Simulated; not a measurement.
Entries from a set of simulations; values are calculated unless marked as measured.

```
SnS2 (Berndtite-2T, P-3m1): phonons and vibrational spectra
1.0
     3.65098    0.00000    0.00000
    -1.82549    3.16184    0.00000
     0.00000    0.00000    6.06990
Sn S
1 2
Direct
  0.00000 0.00000 0.00000
  0.33333 0.66667 0.24283
  0.66667 0.33333 0.75717
# method: DFT PBEsol, scalar-relativistic, plane waves, PAW
# program: unnamed code
# settings of one run: cutoff 420 eV, 9×9×4 k-mesh, 3×3×1 q-mesh, fixed occupations
# cost: 4 runs, 64 s in all on 4 threads of Arm Neoverse V2, shared host (the runs of this entry)
# notes: The database entry behind the starting cell differs from later determinations by our own check (c about 0.5 % short). The program’s warnings: phonon interpolation lacks dipole term and vibrations at or below zero. The q mesh is too sparse to interpolate, so only the solved wavevectors are given. Where the field response was not run the interpolation lacks the dipole term, so the LO-TO splitting is missing from branches, density of states and sums. Spin-orbit coupling is left out, which can matter for the heavy elements here. These are harmonic frequencies at zero temperature: anharmonic shifts, linewidths and thermal expansion are left out.
# space group after relaxation (within 0.01 Å): P-3m1
# volume per atom: 23.4 Å³
# gap on the k-mesh: 1.47 eV
# highest optical mode at the zone centre (no LO-TO term): 339 cm⁻¹
# lowest optical zone-centre mode: 200 cm⁻¹
# lowest mode on the q mesh (acoustic modes at Γ apart): 56.7 cm⁻¹
# imaginary modes on the 3×3×1 q mesh: none
```

[Logs are printed without paths, hosts, clocks, repeated set-up lines and the standing remarks that a program may print on its own settings, such as how far it seeks lower states.]

[Hosts, paths, dates, database ids (printed as entryN), source tags and the programs' standing remarks are cut or masked in the printed files.]
